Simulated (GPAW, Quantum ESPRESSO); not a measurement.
# KTaO3 (Pm-3m): the O K absorption edge, part 3 of 5

Aim: the O K edge of KTaO3 (Pm-3m) by two routes, a Lanczos recursion (XSpectra) and a sum over empty bands (GPAW), to see which features are robust.

Quantum ESPRESSO 7.5 and GPAW 26.7.0; core-hole supercells, plane-wave PAW LDA.

So far. Step 8 (Spectrum with FCH, O atom 3 (Quantum ESPRESSO)): The hole costs E(hole) − E(ground) = 523.21 eV, and the lowest empty level of the hole cell lies at 10.28 eV, which puts the zero at 533.49 eV. One term is added: -8.83 eV, since the hole is spin-paired here and a spin-polarised one costs that much less in the free atom (computed apart). The photon energy is then 524.66 eV.

**9. Another broadening**

Level of this step: X-ray absorption near-edge structure, plane-wave PAW LDA, one-electron final states by a Lanczos continued fraction (Quantum ESPRESSO).

The final state's lifetime shortens with energy, so measured features broaden above the edge; the saved Lanczos coefficients are redrawn with a width that grows.

File xspectra_plot.in:

```
&input_xspectra
   calculation='xanes_dipole', edge='K'
   prefix='x', outdir='tmp', xiabs=3, xe0=9.4204
   xonly_plot=.true., x_save_file='xanes.sav'
   xniter=3000, xcheck_conv=20, xerror=0.005
   xcoordcrys=.false., xepsilon(1)=1, xepsilon(2)=0, xepsilon(3)=0
/
&plot
   xnepoint=413, xemin=-10, xemax=45, terminator=.true., cut_occ_states=.true.
   gamma_mode='variable', gamma_energy(1)=4, gamma_energy(2)=25, gamma_value(1)=0.3, gamma_value(2)=2.5
/
&pseudos
   filecore='../O.wfc'
/
&cut_occ
   cut_desmooth=0.1, cut_stepl=0.05, cut_stepu=0.05, cut_ierror=1e-5
/
6 6 6 0 0 0
```

Run with:

```console
$ OMP_NUM_THREADS=1 xspectra.x -in xspectra_plot.in > xspectra_plot.out
```

Numbers of over 12 decimals in the logs are rounded to 6 here.

Output:

```text
     [... banner and references ...]
Reading input_file
     -------------------------------------------------------------------------

     calculation: xanes_dipole

     xonly_plot: TRUE
        => only the spectrum plot

     main plot parameters:
        cut_occ_states: TRUE
        gamma_mode:  variable
        -> first, constant up to point ( 4.00, 0.30) [eV]
        -> then, linear up to point (25.00, 2.50) [eV]
        -> finally, constant up to xemax
        xemin [eV]: -10.00
        xemax [eV]:  45.00
        xnepoint:  413
[...]
xemin [eV]: -10.00
        xemax [eV]:  45.00
        xnepoint:  413
        energy-dependent broadening parameter:
         -> first, constant up to point ( 4.00, 0.30) [eV]
         -> then, linear up to point (25.00, 2.50) [eV]
         -> finally, constant up to xemax
        Core level energy [eV]:  -543.1
         (from electron binding energy of neutral atoms in X-ray data booklet)

     Cross-section successfully written in xanes.dat

     -------------------------------------------------------------------------
                                END JOB XSpectra
     -------------------------------------------------------------------------
[key lines of the parts left out:]
Fermi level [eV]:   8.5596
```

The job ended after 5.7 s (1 MPI rank of Intel Xeon Platinum 8488C (Sapphire Rapids), shared host; peak memory 0.04 GiB).

With a Lorentzian half width 0.3 eV up to 4 eV, rising linearly to 2.5 eV at 25 eV (counted from xe0, 0.9 eV below the zero used here), the maxima are 2.1 eV (1.68), 8.0 eV (2.09) and 20.5 eV (0.79).

**10. Supercell with XCH, O atom 3 (Quantum ESPRESSO)**

The holes are 5.6 Å apart. The excited electron is kept in the cell, where it fills the lowest empty states and screens the hole.

Changed against the first core-hole run: core hole to XCH.

File scf.in:

```
&control
   calculation='scf', prefix='x', pseudo_dir='../pp', outdir='tmp', tprnfor=.true.
/
&system
   ibrav=0, nat=10, ntyp=4, nbnd=50
   ecutwfc=50, ecutrho=360
   occupations='smearing', smearing='gaussian', degauss=0.003
/
&electrons
   conv_thr=1.0e-07, electron_maxstep=120
   mixing_beta=0.5
/
ATOMIC_SPECIES
Ta 1.0 Ta.lda-spn-kjpaw.UPF
K 1.0 K.lda-spn-kjpaw.UPF
O0 1.0 O.lda-n-kjpaw-1sch.UPF
O 1.0 O.lda-n-kjpaw.UPF
CELL_PARAMETERS angstrom
  3.98830000 0.00000000 3.98830000
  0.00000000 3.98830000 3.98830000
  -3.98830000 0.00000000 3.98830000
ATOMIC_POSITIONS crystal
Ta   0.00000000 0.00000000 0.00000000
Ta   0.50000000 0.00000000 0.50000000
K    0.25000000 0.50000000 0.75000000
K    0.75000000 0.50000000 0.25000000
O0   0.25000000 0.00000000 0.25000000
O    0.75000000 0.00000000 0.75000000
O    0.75000000 0.50000000 0.75000000
O    0.25000000 0.50000000 0.25000000
O    0.25000000 0.00000000 0.75000000
O    0.75000000 0.00000000 0.25000000
K_POINTS automatic
5 5 5 0 0 0
```

Run with:

```console
$ OMP_NUM_THREADS=1 mpirun --oversubscribe --bind-to none -np 4 pw.x -nk 4 -in scf.in > scf.out
```

Output:

```text
     [... banner and references ...]
[banner, memory and clock lines left out]
using ibrav=0 with symmetry is DISCOURAGED, use correct ibrav instead

     G-vector sticks info

     bravais-lattice index     =            0
     lattice parameter (alat)  =      10.6586  a.u.
     unit-cell volume          =     856.2292 (a.u.)^3
     number of atoms/cell      =           10
     number of atomic types    =            4
     number of electrons       =        81.00
     number of Kohn-Sham states=           50
     kinetic-energy cutoff     =      50.0000  Ry
     charge density cutoff     =     360.0000  Ry
     scf convergence threshold =      1.0E-07
     mixing beta               =       0.5000
     number of iterations used =            8  plain     mixing
     Exchange-correlation= SLA  PZ   NOGX NOGC
                           (   1   1   0   0   0   0   0)

     celldm(1)=  10.658637  celldm(2)=   0.000000  celldm(3)=   0.000000
     celldm(4)=   0.000000  celldm(5)=   0.000000  celldm(6)=   0.000000

     crystal axes: (cart. coord. in units of alat)
               a(1) = (   0.707107   0.000000   0.707107 )
               a(2) = (   0.000000   0.707107   0.707107 )
               a(3) = (  -0.707107   0.000000   0.707107 )

     reciprocal axes: (cart. coord. in units 2 pi/alat)
               b(1) = (  0.707107 -0.707107  0.707107 )
               b(2) = (  0.000000  1.414214 -0.000000 )
               b(3) = ( -0.707107 -0.707107  0.707107 )

     PseudoPot. #1 for Ta:     Pseudo is Projector augmented-wave + core cor, Zval = 13.0

     ../pp/K.lda-spn-kjpaw.UPF
     Pseudo is Projector augmented-wave + core cor, Zval =  9.0
[...]
Davidson diagonalization with overlap
     ethr =  1.76E-09,  avg # of iterations =  4.3

     End of self-consistent calculation

          k = 0.0000 0.0000 0.0000 (  5029 PWs)   bands (ev):

   -58.3615 -58.3595 -25.1592 -25.0385 -24.9544 -24.9544 -24.8696 -24.8696
   -18.6357 -18.5704 -12.5916  -8.3882  -7.8462  -7.3135  -6.9097  -6.9097
    -2.7708  -2.7708  -2.6063  -2.3946  -2.3946  -2.3418   0.1392   2.0285
     2.0285   3.2447   3.4158   4.7587   5.3848   5.4857   5.4857   6.6159
     6.6159   7.3069   7.4765   7.8391   7.8391   8.3844   8.3844   8.6606
    10.8363  10.8363  10.9942  14.2923  14.9181  14.9181  15.3724  15.4240
    15.7236  16.1194

     [... bands of 17 further k-points ...]

     the Fermi energy is    11.6049 ev

!    total energy              =   -1893.37284246 Ry
     total all-electron energy =    -65645.017136 Ry
     estimated scf accuracy    <       0.00000002 Ry
     smearing contrib. (-TS)   =      -0.00011509 Ry
     internal energy E=F+TS    =   -1893.37272737 Ry

     The total energy is F=E-TS. E is the sum of the following terms:
     one-electron contribution =    -145.17277304 Ry
     hartree contribution      =     120.47951114 Ry
     xc contribution           =    -149.55517122 Ry
     ewald contribution        =    -423.12776075 Ry
     one-center paw contrib.   =   -1295.99653350 Ry

     convergence has been achieved in  12 iterations

     Forces acting on atoms (cartesian axes, Ry/au):

     atom    1 type  1   force =    -0.00000000    0.00000000   -0.17633962
     atom    2 type  1   force =     0.00000000    0.00000000    0.17633962
     atom    3 type  2   force =    -0.00000000   -0.00000000    0.00000000
[...]
atom    9 type  4   force =    -0.00000000   -0.00000000   -0.00000000
     atom   10 type  4   force =     0.00000000    0.00000000   -0.00000000

     Total force =     0.249382     Total SCF correction =     0.000048

     XML data file, charge density, pseudopotentials, collected wavefunctions
```

Elapsed: 32 s, on 4 MPI ranks; peak memory 0.22 GiB.

Energy with the hole: -893145.958 eV, cores included.

**11. Excitation energy, O atom 3 (Quantum ESPRESSO)**

With the excited electron kept in the cell the system stays neutral, and the energy difference is an excitation energy by itself. In a small cell that electron takes up a good share of the lowest empty band, or all of one, which shifts the value from the true onset.

The total-energy difference is 534.26 eV. With the free-atom term of -8.83 eV for this edge, the photon energy is 525.43 eV.

**12. The field without a hole (GPAW)**

The second program starts from its own ground state, on the same cell and functional.

File scf.py:

```python
import numpy as np
from ase import Atoms
from ase.parallel import parprint, paropen
from gpaw import GPAW, PW, FermiDirac, Mixer, MixerDif, setup_paths
from gpaw.test import gen
setup_paths.insert(0, '.')
gen('O', name='nch1s', xcname='LDA', corehole=(1, 0, 0), write_xml=True)
from gpaw.mpi import world
world.barrier()

atoms = Atoms('TaKO3',
    cell=[[3.9883, 0, 0],
     [0, 3.9883, 0],
     [0, 0, 3.9883]],
    scaled_positions=[[0, 0, 0],
     [0.5, 0.5, 0.5],
     [0, 0, 0.5],
     [0, 0.5, 0],
     [0.5, 0, 0]],
    pbc=True)
atoms.calc = calc = GPAW(legacy_gpaw=True, mode=PW(500, force_complex_dtype=True), xc='LDA', setups={2: 'nch1s'},
    kpts={'size': (6, 6, 6), 'gamma': True}, occupations=FermiDirac(0.05),
    charge=0, mixer=Mixer(0.1, 5, 50), maxiter=150,
    convergence={'density': 0.0001, 'eigenstates': 1e-6}, txt='scf.txt')
energy = atoms.get_potential_energy() + calc.get_reference_energy()
ef = calc.get_fermi_level()
out = dict(energy=energy, fermi=ef, forces=atoms.get_forces().tolist())
parprint(f'all-electron energy {energy:.4f} eV, Fermi level {ef:.4f} eV')
ev = np.array([[calc.get_eigenvalues(k, s) for k in range(len(calc.get_ibz_k_points()))] for s in range(calc.get_number_of_spins())])
out['homo'], out['lumo'], out['counts'] = ev[ev < ef].max(), ev[ev > ef].min(), sorted(set((ev < ef).sum((0, 2)).tolist()))
out['filled'] = (ev[:, 0] < ef).sum(1).tolist()
import json
with paropen('out.json', 'w') as f:
    json.dump(out, f)
```

Run with:

```console
$ OMP_NUM_THREADS=1 mpirun -n 4 gpaw python scf.py
```

Output:

```text
Input parameters:
  convergence: {density: 0.0001,
                eigenstates: 1e-06}
  kpts: {gamma: True,
         size: (6, 6, 6)}
  maxiter: 150
  mixer: {backend: pulay,
          beta: 0.1,
          method: separate,
          nmaxold: 5,
          weight: 50}
  mode: {ecut: 500.0,
         force_complex_dtype: True,
         name: pw}
  occupations: {fixmagmom: False,
                name: fermi-dirac,
[...]
2s(2) :    -0.872866     1.079797
*s    :     0.127134
2p(4) :    -0.337925     0.876472
*p    :     0.662075
*d    :     0.000000
--------------------------------

Diagonalizing with gridspacing h=0.050

state   all-electron     PAW
-------------------------------
2s:      -0.872866    -0.873954
2p:      -0.337925    -0.341740
*d:                    0.050276
*f:                    0.077289
-------------------------------
all-electron energy -446389.6205 eV, Fermi level 6.0830 eV
[key lines of the parts left out:]
Converged after 11 iterations.
Dipole moment: (0.000000, 0.000000, 0.000000) |e|*Ang
Free energy:    -42.906773
Fermi level: 6.08297
```

The mesh shows a gap of 2.04 eV, so the hole is first treated in a charged cell, without the excited electron.

**13. Spectrum without a core hole, O atom 3 (GPAW)**

Without a hole the spectrum is the empty density of states of the right symmetry on the absorber, weighted by matrix elements. It needs only the small cell and serves as the baseline. The data set with a hole of occupation 0 only carries the core orbital.

File xas.py:

```python
import numpy as np
from ase import Atoms
from ase.parallel import parprint, paropen
from gpaw import GPAW, PW, FermiDirac, Mixer, MixerDif, setup_paths
from gpaw.test import gen
setup_paths.insert(0, '.')
gen('O', name='nch1s', xcname='LDA', corehole=(1, 0, 0), write_xml=True)
from gpaw.mpi import world
world.barrier()

atoms = Atoms('TaKO3',
    cell=[[3.9883, 0, 0],
     [0, 3.9883, 0],
     [0, 0, 3.9883]],
    scaled_positions=[[0, 0, 0],
     [0.5, 0.5, 0.5],
     [0, 0, 0.5],
     [0, 0.5, 0],
     [0.5, 0, 0]],
    pbc=True)
atoms.calc = calc = GPAW(legacy_gpaw=True, mode=PW(500, force_complex_dtype=True), xc='LDA', setups={2: 'nch1s'},
    kpts={'size': (6, 6, 6), 'gamma': True}, occupations=FermiDirac(0.02),
    charge=0, mixer=Mixer(0.1, 5, 50), maxiter=150,
    convergence={'density': 0.0001, 'eigenstates': 1e-6}, txt='scf.txt')
energy = atoms.get_potential_energy() + calc.get_reference_energy()
ef = calc.get_fermi_level()
out = dict(energy=energy, fermi=ef, forces=atoms.get_forces().tolist())
parprint(f'all-electron energy {energy:.4f} eV, Fermi level {ef:.4f} eV')
ev = np.array([[calc.get_eigenvalues(k, s) for k in range(len(calc.get_ibz_k_points()))] for s in range(calc.get_number_of_spins())])
out['homo'], out['lumo'], out['counts'] = ev[ev < ef].max(), ev[ev > ef].min(), sorted(set((ev < ef).sum((0, 2)).tolist()))
out['filled'] = (ev[:, 0] < ef).sum(1).tolist()

from ase.units import Ha
from gpaw.xas import dipole_matrix_elements
nb = int(calc.get_number_of_electrons() / 2) + 46
top, nb = nb, nb + 8 + nb // 12
nscf = calc.fixed_density(kpts={'size': (6, 6, 6), 'gamma': True}, nbands=nb,
    convergence={'bands': top, 'eigenstates': 5e-3}, maxiter=60, txt='nscf.txt')
cell = atoms.cell.array
ops = [cell.T @ U.T @ np.linalg.inv(cell.T) for U in nscf.wfs.kd.symmetry.op_scc]
filled = [20]  # bands filled in the ground state, by spin
E = np.arange(-25, 34, 0.1)
fwhm = np.interp(E, [4, 25], [0.9, 3.5])
Y, X, zero, highest = 0, 0, 1e9, 1e9
for spin in range(nscf.get_number_of_spins()):
    wfs = nscf.wfs
    mine = wfs.bd.get_slice()  # this rank's bands
    A = dipole_matrix_elements(wfs.setups[2])
    eps = np.zeros((wfs.kd.nibzkpts, nb))
    d = np.zeros((3, A.shape[1], wfs.kd.nibzkpts, nb), complex)
    for kpt in wfs.kpt_u:
        if kpt.s == spin and 2 in kpt.P_ani:
            eps[kpt.k, mine] = kpt.eps_n * Ha
            d[:, :, kpt.k, mine] = (kpt.weight * wfs.nspins / 2) ** 0.5 * np.inner(A, kpt.P_ani[2])
    world.sum(eps)
    world.sum(d)
    T = np.einsum('amkn,bmkn->abkn', d, d.conj()).real
    T = sum(np.einsum('ai,ijkn,bj->abkn', R, T, R) for R in ops) / len(ops)
    empty = np.ones_like(eps, bool) & (np.arange(nb) >= filled[spin])
    zero, highest = min(zero, eps[empty].min()), min(highest, eps[:, top - 1].min())
    lines = [(eps, T, empty)] if spin == 0 else lines + [(eps, T, empty)]
for eps, T, empty in lines:
    f = np.einsum('aakn->akn', T).reshape(3, -1)
    x = eps.ravel() - zero
    w = np.interp(x, E, fwhm) / 2.35482
    g = np.exp(-0.5 * ((E[:, None] - x) / w) ** 2) / (w * (2 * np.pi) ** 0.5)
    Y = Y + (f * empty.ravel()) @ g.T
    X = X + (f * ~empty.ravel()) @ g.T
out.update(E=E.round(2).tolist(), xas=Y.tolist(), xes=X.tolist(), zero=zero, valid=highest - zero, nk=len(eps), nb=nb)
for i in range(0, len(E), 10):
    parprint(f'{E[i]:7.2f}', *(f'{v:10.3e}' for v in Y[:, i]))
import json
with paropen('out.json', 'w') as f:
    json.dump(out, f)
```

Run with:

```console
$ OMP_NUM_THREADS=1 mpirun -n 4 gpaw python xas.py
```

Output:

```text
Input parameters:
  convergence: {density: 0.0001,
                eigenstates: 1e-06}
  kpts: {gamma: True,
         size: (6, 6, 6)}
  maxiter: 150
  mixer: {backend: pulay,
          beta: 0.1,
          method: separate,
          nmaxold: 5,
          weight: 50}
  mode: {ecut: 500.0,
         force_complex_dtype: True,
         name: pw}
  occupations: {fixmagmom: False,
                name: fermi-dirac,
[...]
*p    :     0.662075
*d    :     0.000000
--------------------------------

Diagonalizing with gridspacing h=0.050

state   all-electron     PAW
-------------------------------
2s:      -0.872866    -0.873954
2p:      -0.337925    -0.341740
*d:                    0.050276
*f:                    0.077289
-------------------------------
all-electron energy -446389.6205 eV, Fermi level 5.5577 eV
[...]
32.00  7.465e-05  7.465e-05  5.968e-05
  33.00  7.570e-05  7.570e-05  7.975e-05
[key lines of the parts left out:]
Converged after 11 iterations.
Dipole moment: (0.000000, 0.000000, 0.000000) |e|*Ang
Free energy:    -42.906773
Fermi level: 5.55774
```

The O K spectrum, O atom 3, no core hole (energy from the lowest empty level; intensity scaled to a mean of 1 over the first 20 eV):

```tsv
E (eV)	intensity
-2.0	0.00
-1.0	0.00
0.0	0.02
1.0	0.46
2.0	0.99
3.0	1.89
4.0	0.75
5.0	0.12
6.0	0.58
7.0	1.32
8.0	1.79
9.0	2.15
10.0	1.57
11.0	1.05
12.0	1.18
13.0	1.51
14.0	1.42
15.0	0.84
16.0	0.45
17.0	0.35
18.0	0.43
19.0	0.62
20.0	0.85
21.0	0.97
22.0	0.87
23.0	0.63
24.0	0.39
25.0	0.27
26.0	0.27
27.0	0.36
28.0	0.48
29.0	0.58
30.0	0.66
31.0	0.72
32.0	0.80
```

Main maxima below 24 eV (height): 2.7 eV (1.95), 9.1 eV (2.15), 13.4 eV (1.56) and 21.1 eV (0.97). 

The same matrix elements for filled bands give the O K emission of O atom 3 (ground-state approximation; energy from the lowest empty level, largest value 1):

```tsv
E (eV)	emission
-24.00	0.00
-23.25	0.00
-22.50	0.00
-21.75	0.00
-21.00	0.00
-20.25	0.00
-19.50	0.00
-18.75	0.00
-18.00	0.00
-17.25	0.00
-16.50	0.00
-15.75	0.00
-15.00	0.00
-14.25	0.00
-13.50	0.00
-12.75	0.01
-12.00	0.00
-11.25	0.00
-10.50	0.00
-9.75	0.00
-9.00	0.00
-8.25	0.02
-7.50	0.19
-6.75	0.37
-6.00	0.30
-5.25	0.64
-4.50	0.59
-3.75	0.57
-3.00	1.00
-2.25	0.47
-1.50	0.05
-0.75	0.00
0.00	0.00
0.75	0.00
1.50	0.00
2.25	0.00
3.00	0.00
```

Emission maxima: -6.6 eV (0.38), -5.0 eV (0.71) and -3.0 eV (1.00).

**14. Supercell without a hole, the energy reference (GPAW)**

Total energies of two programs can't be mixed, so the cell and mesh of GPAW's hole run get a reference energy of their own.

scf.py: that of step 12 with these lines changed.

```diff
@@ -10,14 +10,19 @@
 
-atoms = Atoms('TaKO3',
-    cell=[[3.9883, 0, 0],
-     [0, 3.9883, 0],
-     [0, 0, 3.9883]],
+atoms = Atoms('Ta2K2O6',
+    cell=[[3.9883, 0, 3.9883],
+     [0, 3.9883, 3.9883],
+     [-3.9883, 0, 3.9883]],
     scaled_positions=[[0, 0, 0],
-     [0.5, 0.5, 0.5],
-     [0, 0, 0.5],
-     [0, 0.5, 0],
-     [0.5, 0, 0]],
+     [0.5, 0, 0.5],
+     [0.25, 0.5, 0.75],
+     [0.75, 0.5, 0.25],
+     [0.25, 0, 0.25],
+     [0.75, 0, 0.75],
+     [0.75, 0.5, 0.75],
+     [0.25, 0.5, 0.25],
+     [0.25, 0, 0.75],
+     [0.75, 0, 0.25]],
     pbc=True)
-atoms.calc = calc = GPAW(legacy_gpaw=True, mode=PW(500, force_complex_dtype=True), xc='LDA', setups={2: 'nch1s'},
-    kpts={'size': (6, 6, 6), 'gamma': True}, occupations=FermiDirac(0.05),
+atoms.calc = calc = GPAW(legacy_gpaw=True, mode=PW(500, force_complex_dtype=True), xc='LDA', setups={4: 'nch1s'},
+    kpts={'size': (5, 5, 5), 'gamma': True}, occupations=FermiDirac(0.02),
     charge=0, mixer=Mixer(0.1, 5, 50), maxiter=150,
```

Run with:

```console
$ OMP_NUM_THREADS=1 mpirun -n 4 gpaw python scf.py
```

Output:

```text
Input parameters:
  convergence: {density: 0.0001,
                eigenstates: 1e-06}
  kpts: {gamma: True,
         size: (5, 5, 5)}
  maxiter: 150
  mixer: {backend: pulay,
          beta: 0.1,
          method: separate,
          nmaxold: 5,
          weight: 50}
  mode: {ecut: 500.0,
         force_complex_dtype: True,
         name: pw}
  occupations: {fixmagmom: False,
                name: fermi-dirac,
[...]
2s(2) :    -0.872866     1.079797
*s    :     0.127134
2p(4) :    -0.337925     0.876472
*p    :     0.662075
*d    :     0.000000
--------------------------------

Diagonalizing with gridspacing h=0.050

state   all-electron     PAW
-------------------------------
2s:      -0.872866    -0.873954
2p:      -0.337925    -0.341740
*d:                    0.050276
*f:                    0.077289
-------------------------------
all-electron energy -892779.2125 eV, Fermi level 5.5771 eV
[key lines of the parts left out:]
Converged after 16 iterations.
Dipole moment: (0.000000, 0.000000, -0.000000) |e|*Ang
Free energy:    -85.784914
Fermi level: 5.57706
```

Reference energy: -892779.213 eV with the cores included.

(Continued in part 4 of 5.)

[Banner, clock and machine lines of the logs are left out without a mark of their own.]

[Logs are printed without paths, hosts, clocks, repeated set-up lines and the standing remarks that a program may print on its own settings, such as how far it seeks lower states.]

[Hosts, paths, dates, database ids (printed as entryN), source tags and the programs' standing remarks are cut or masked in the printed files.]

[Lists of maxima count a maximum above −3 eV only where it reaches 4 % of the highest in the window and stands out from its surroundings by 2 % of it (1.5 % where it reaches 55 %); shoulders and weaker maxima are passed over, and of the rest the first, up to two pre-edge ones and the few strongest are named.]
